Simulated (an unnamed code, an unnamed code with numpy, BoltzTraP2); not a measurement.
**KF: deformation potentials from strained cells**

Aim: how do the band edges of KF move and split under small strains? The cell was relaxed beforehand at this level; its volume lies 15.3 % under that of the starting entry.

Main program and level: unnamed code; DFT LDA, scalar-relativistic, plane waves, PAW.

Report form: the programs' logs are mostly left out.

## (1) The structure

The structure is cubic, space group Pm-3m (No. 221). The conventional cell has a = 3.083 Å, b = 3.083 Å, c = 3.083 Å, α = 90.00°, β = 90.00°, γ = 90.00°. Nearest to K lie 8 F at 2.67 Å. Nearest to F lie 8 K at 2.67 Å. Farther neighbours and most contacts between anions are not listed.

## (2) Tight relaxation

The runs that follow take small differences, which need a base closer to rest than an ordinary relaxation gives.

Contents of input.yaml:

```yaml
crystal:
  lattice:
    - [3.0832387862, 0.0, 0.0]
    - [0.0, 3.0832387862, 0.0]
    - [0.0, 0.0, 3.0832387862]
  atoms:
    - { symbol: K, position: [0.0, 0.0, 0.0] }
    - { symbol: F, position: [0.5, 0.5, 0.5] }
kpoints:
  mp_grid: { grid: [8, 8, 8] }
hamiltonian:
  xc: lda
scf:
  occupations: { method: fixed }
output:
  forces: true
  stress: true
  eigenvalues: true
relax:
  adjacent_minimum: "off"
  f_tol: 0.001
  max_steps: 60
  cell: { stress_tol: 0.01 }
```

The run is started by

```
> dft run input.yaml --threads 2 --pin off --max-ram 5120MiB --backend cpu --events-out ev --progress --plain --runs-dir out
```

It took 1.2 s on 2 threads of Arm Neoverse V1, shared host; peak memory 0.26 GiB; 2.2 s of CPU time.

Little changed from the start: no atom moved by 0.005 Å and no cell edge by 0.1 %.

Numbers from this step:

| Item | Value |
| --- | --- |
| free energy | -2292.6762 eV |
| pressure | 1.73e-4 GPa |
| energy per atom | -1146.3381 eV |
| volume per atom | 14.66 Å³ |
| VBM k | 0, -0.5, -0.5 |
| CBM k | 0, 0, 0 |
| gap on the ground-state mesh | 7.223 eV |
| direct gap on the ground-state mesh | 7.225 eV |

## (3) Curvature at the band edges

Central differences along 13 directions give the curvature at each extremum. Two step lengths are used, which the caption names.

input.yaml, the sections that differ from step 2:

```yaml
scf:
  occupations: { method: gaussian, width: 0.01 }
  n_extra_bands: 8
output:
  eigenvalues: true
  eigenstates:
    kpoints:
      - [0.0, 0.0, 0.0]
      - [0.003925702, 0.0, 0.0]
      - [0.0, 0.003925702, 0.0]
      - [0.0, 0.0, 0.003925702]
      - [0.00277589, 0.00277589, 0.0]
      - [0.00277589, -0.00277589, 0.0]
      - [0.00277589, 0.0, 0.00277589]
      - [0.00277589, 0.0, -0.00277589]
      [... 151 more points cut here ...]
checkpoint:
  read: start.run
  write: ck
  compress: false
  write_wavefunctions: false
  write_every: 100000
# crystal, kpoints, hamiltonian: as in step 2
# relax: removed
```

Elapsed: 1.9 s, on 2 threads; peak memory 0.27 GiB; 3.5 s of CPU time.

Numbers from this step:

```yaml
gap: 7.223 eV
least_direct_gap_at_the_extrema: 7.224 eV
```

Principal masses from central differences at 0.008 and 0.03 1/Å; none where several bands meet, where no mass tensor could be fitted or where the gap at the point is too small for a parabola. Band extrema:

```tsv
band	point	k1	k2	k3	valleys in the zone	degeneracy	E - E_VBM (eV)	direct gap there (eV)	m1 (m_e)	m2 (m_e)	m3 (m_e)	DOS mass of one valley (m_e)	conductivity mass (m_e)	non-parabolicity (1/eV)
conduction	Γ	0	0	0	1	1	7.223	7.224	0.484	0.484	0.484	0.484	0.484	-
valence	M	0	-0.5	-0.5	3	1	0	8.736	0.966	8.02	8.02	3.96	2.34	-
valence	Γ	0	0	0	1	3	-0.0019	7.224	-	-	-	-	-	-
```

The refined gap is 7.223 eV, within a few meV of the value on the ground-state mesh.

## (4) Strained cell: uniform, +0.5 %

Uniform scaling of the cell gives the volume potentials and the stiffness against it.

The cell differs from the one that the last finished run ended in (a 3.083 → 3.099 Å, b 3.083 → 3.099 Å, c 3.083 → 3.099 Å).

Contents of input.yaml:

```yaml
crystal:
  lattice:
    - [3.0986549801, 0.0, 0.0]
    - [0.0, 3.0986549801, 0.0]
    - [0.0, 0.0, 3.0986549801]
  atoms:
    - { symbol: K, position: [0.0, 0.0, 0.0] }
    - { symbol: F, position: [0.5, 0.5, 0.5] }
kpoints:
  mp_grid: { grid: [6, 6, 6] }
hamiltonian:
  xc: lda
scf:
  occupations: { method: gaussian, width: 0.01 }
  n_extra_bands: 6
output:
  forces: true
  stress: true
  eigenvalues: true
  eigenstates:
    kpoints: [[0.0, 0.0, 0.0], [0.0, 0.5, 0.5], [0.5, 0.0, 0.5], [0.5, 0.5, 0.0]]
  write_potential: true
  volumetric_format: npy
```

Wall time 0.66 s (2 threads); peak memory 0.41 GiB.

A gap read on the k-mesh alone can miss the band edges.

From the run's Fermi level; bands 1 to 8 are filled. Levels at the listed points:

```tsv
k1	k2	k3	band 6 (eV)	band 7 (eV)	band 8 (eV)	band 9 (eV)	band 10 (eV)	band 11 (eV)
0	0	0	-3.554	-3.554	-3.554	3.545	4.701	4.701
0	0.5	0.5	-4.176	-4.176	-3.545	5.149	5.742	8.807
0.5	0	0.5	-4.176	-4.176	-3.545	5.149	5.742	8.807
0.5	0.5	0	-4.176	-4.176	-3.545	5.149	5.742	8.807
```

The pressure is -0.76 GPa.

## (5) Strained cell: uniform, -0.5 %

The opposite sign, so that central differences cancel the even orders.

The cell differs from the one that the last finished run ended in (a 3.099 → 3.068 Å, b 3.099 → 3.068 Å, c 3.099 → 3.068 Å).

input.yaml, as its differences from that of step 4:

```diff
@@ -2,5 +2,5 @@
   lattice:
-    - [3.0986549801, 0.0, 0.0]
-    - [0.0, 3.0986549801, 0.0]
-    - [0.0, 0.0, 3.0986549801]
+    - [3.0678225923, 0.0, 0.0]
+    - [0.0, 3.0678225923, 0.0]
+    - [0.0, 0.0, 3.0678225923]
   atoms:
```

Elapsed: 0.65 s, on 2 threads; peak memory 0.41 GiB; 1.1 s of CPU time.

From the run's Fermi level; bands 1 to 8 are filled. Levels at the listed points:

```tsv
k1	k2	k3	band 6 (eV)	band 7 (eV)	band 8 (eV)	band 9 (eV)	band 10 (eV)	band 11 (eV)
0	0	0	-3.677	-3.677	-3.677	3.677	4.586	4.586
0	0.5	0.5	-4.306	-4.306	-3.682	5.097	5.715	8.792
0.5	0	0.5	-4.306	-4.306	-3.682	5.097	5.715	8.792
0.5	0.5	0	-4.306	-4.306	-3.682	5.097	5.715	8.792
```

The pressure is 0.82 GPa.

The run ends at a pressure of 0.82 GPa.

## (6) Strained cell: along z, +0.5 %

A stretch along z lowers the symmetry: it can split degenerate edges and shift valleys on the z axis against those on x and y.

The cell differs from the one that the last finished run ended in (a 3.068 → 3.083 Å, b 3.068 → 3.083 Å, c 3.068 → 3.099 Å).

input.yaml, as its differences from that of step 5:

```diff
@@ -2,5 +2,5 @@
   lattice:
-    - [3.0678225923, 0.0, 0.0]
-    - [0.0, 3.0678225923, 0.0]
-    - [0.0, 0.0, 3.0678225923]
+    - [3.0832387862, 0.0, 0.0]
+    - [0.0, 3.0832387862, 0.0]
+    - [0.0, 0.0, 3.0986549801]
   atoms:
```

Run time: 0.97 s. Hardware: 2 threads; peak memory 0.41 GiB; 1.8 s of CPU time.

From the run's Fermi level; bands 1 to 8 are filled. Levels at the listed points:

```tsv
k1	k2	k3	band 6 (eV)	band 7 (eV)	band 8 (eV)	band 9 (eV)	band 10 (eV)	band 11 (eV)
0	0	0	-3.609	-3.59	-3.59	3.586	4.654	4.669
0	0.5	0.5	-4.225	-4.215	-3.586	5.147	5.724	8.802
0.5	0	0.5	-4.225	-4.215	-3.586	5.147	5.724	8.802
0.5	0.5	0	-4.224	-4.224	-3.605	5.096	5.747	8.758
```

At this level the gap is 7.17 eV on the k-mesh of the self-consistent run, which can miss the band edges.

## (7) Strained cell: along z, -0.5 %

The cell differs from the one that the last finished run ended in (c 3.099 → 3.068 Å).

input.yaml, as its differences from that of step 6:

```diff
@@ -4,3 +4,3 @@
     - [0.0, 3.0832387862, 0.0]
-    - [0.0, 0.0, 3.0986549801]
+    - [0.0, 0.0, 3.0678225923]
   atoms:
```

It took 0.97 s on 2 threads; peak memory 0.41 GiB; 1.8 s of CPU time.

From the run's Fermi level; bands 1 to 8 are filled. Levels at the listed points:

```tsv
k1	k2	k3	band 6 (eV)	band 7 (eV)	band 8 (eV)	band 9 (eV)	band 10 (eV)	band 11 (eV)
0	0	0	-3.646	-3.646	-3.627	3.627	4.612	4.628
0	0.5	0.5	-4.273	-4.264	-3.647	5.093	5.727	8.752
0.5	0	0.5	-4.273	-4.264	-3.647	5.093	5.727	8.752
0.5	0.5	0	-4.264	-4.264	-3.627	5.144	5.706	8.835
```

The run ends at a pressure of 0.27 GPa.

## (8) Strained cell: shear along [111], +0.5 %

A shear along [111] gives the trigonal potential and C44.

The cell differs from the one that the last finished run ended in (c 3.068 → 3.083 Å, α 90.0 → 89.4°, β 90.0 → 89.4°, γ 90.0 → 89.4°).

input.yaml, as its differences from that of step 7:

```diff
@@ -2,5 +2,5 @@
   lattice:
-    - [3.0832387862, 0.0, 0.0]
-    - [0.0, 3.0832387862, 0.0]
-    - [0.0, 0.0, 3.0678225923]
+    - [3.0832387862, 0.0154161939, 0.0154161939]
+    - [0.0154161939, 3.0832387862, 0.0154161939]
+    - [0.0154161939, 0.0154161939, 3.0832387862]
   atoms:
```

Elapsed: 0.85 s, on 2 threads; peak memory 0.41 GiB; 1.5 s of CPU time.

From the run's Fermi level; bands 1 to 8 are filled. Levels at the listed points:

```tsv
k1	k2	k3	band 6 (eV)	band 7 (eV)	band 8 (eV)	band 9 (eV)	band 10 (eV)	band 11 (eV)
0	0	0	-3.618	-3.611	-3.611	3.611	4.648	4.648
0	0.5	0.5	-4.25	-4.227	-3.611	5.125	5.73	8.787
0.5	0	0.5	-4.25	-4.227	-3.611	5.125	5.73	8.787
0.5	0.5	0	-4.25	-4.227	-3.611	5.125	5.73	8.787
```

The run ends at a pressure of 0.02 GPa.

## (9) Strained cell: shear along [111], -0.5 %

The same strain reversed: the difference of the two runs gives the linear term.

The cell differs from the one that the last finished run ended in (α 89.4 → 90.6°, β 89.4 → 90.6°, γ 89.4 → 90.6°).

input.yaml, the sections that differ from step 8:

```yaml
crystal:
  lattice:
    - [3.0832387862, -0.0154161939, -0.0154161939]
    - [-0.0154161939, 3.0832387862, -0.0154161939]
    - [-0.0154161939, -0.0154161939, 3.0832387862]
  atoms:
    - { symbol: K, position: [0.0, 0.0, 0.0] }
    - { symbol: F, position: [0.5, 0.5, 0.5] }
# kpoints, hamiltonian, scf, output: as in step 8
```

The job ended after 0.84 s (2 threads; peak memory 0.41 GiB).

From the run's Fermi level; bands 1 to 8 are filled. Levels at the listed points:

```tsv
k1	k2	k3	band 6 (eV)	band 7 (eV)	band 8 (eV)	band 9 (eV)	band 10 (eV)	band 11 (eV)
0	0	0	-3.619	-3.619	-3.609	3.609	4.646	4.646
0	0.5	0.5	-4.253	-4.229	-3.613	5.123	5.728	8.781
0.5	0	0.5	-4.253	-4.229	-3.613	5.123	5.728	8.781
0.5	0.5	0	-4.253	-4.229	-3.613	5.123	5.728	8.781
```

The run ends at a pressure of 0.02 GPa.

## (10) Deformation potentials

Levels of different cells share no zero. Differences between bands need none; single edges are taken against the potential at the nuclei.

This step: DFT LDA, scalar-relativistic, plane waves, PAW (unnamed code with numpy post-processing).

Numbers from this step:

| Quantity | Value |
| --- | --- |
| bulk modulus | 52.6 GPa |
| conduction volume potential | -7.222 eV, from the electrostatic potential at the nuclei |
| valence volume potential | 1.714 eV, from the electrostatic potential at the nuclei |
| C11 | 118.9 GPa |
| C12 | 19.5 GPa |
| C44 | 16.5 GPa |
| volume deformation potential of the gap | -8.936 eV, dE_gap/dlnV |
| pressure coefficient of the gap | 169.8 meV/GPa |

Central differences at +-0.005; hydro per unit volume strain; trig: xy = yz = xz; mean over a degenerate set; potential at the nuclei: smooth potential under a Gaussian of 0.2 Å, mean over atoms; neither reference gives absolute potentials. Deformation, by row:

```tsv
strain	band	point	kx (Å⁻¹)	ky (Å⁻¹)	kz (Å⁻¹)	dE/d(strain), from the electrostatic potential at the nuclei (eV)	the same from the deepest semicore band (eV)	lowest branch less the mean (eV)	highest branch less the mean (eV)
hydro	conduction	Γ	0	0	0	-7.222	-	-	-
hydro	valence	M	0	-1.019	-1.019	1.714	-	-	-
zz	conduction	Γ	0	0	0	-7.208	-	-	-
zz	valence	M	0	-1.019	-1.019	3.01	-	-	-
zz	valence	M	-1.019	-1.019	0	-0.859	-	-	-
trig	conduction	Γ	0	0	0	0.007	-	-	-
trig	valence	M	0	-1.019	-1.019	0.001	-	-	-
```

One per cent more volume, by uniform scaling, moves the gap of 7.22 eV by -89 meV.

## (11) What came out

```yaml
bulk_modulus: 52.6 GPa
conduction_volume_potential: -7.222 eV, from the electrostatic potential at the nuclei
valence_volume_potential: 1.714 eV, from the electrostatic potential at the nuclei
c11: 118.9 GPa
c12: 19.5 GPa
c44: 16.5 GPa
volume_deformation_potential_of_the_gap: -8.936 eV, dE_gap/dlnV
pressure_coefficient_of_the_gap: 169.8 meV/GPa
```

The gap changes by -8.94 eV per unit of uniform volume strain, and by 170 meV per GPa of hydrostatic pressure. Uniform shrinking of the cell opens the gap. Differences between bands need no reference. Shifts of a single edge depend on the reference, and the one used here is not absolute. Heavy hole masses rest on level differences of a few meV, which the changing plane-wave count disturbs at this cutoff; they can be off by a quarter.

[Launcher and loader lines and one remark on files are left out of these logs.]

[Logs are printed without paths, hosts, clocks, repeated set-up lines and the standing remarks that a program may print on its own settings, such as how far it seeks lower states.]

[Hosts, paths, dates, database ids (printed as entryN), source tags and the programs' standing remarks are cut or masked in the printed files.]
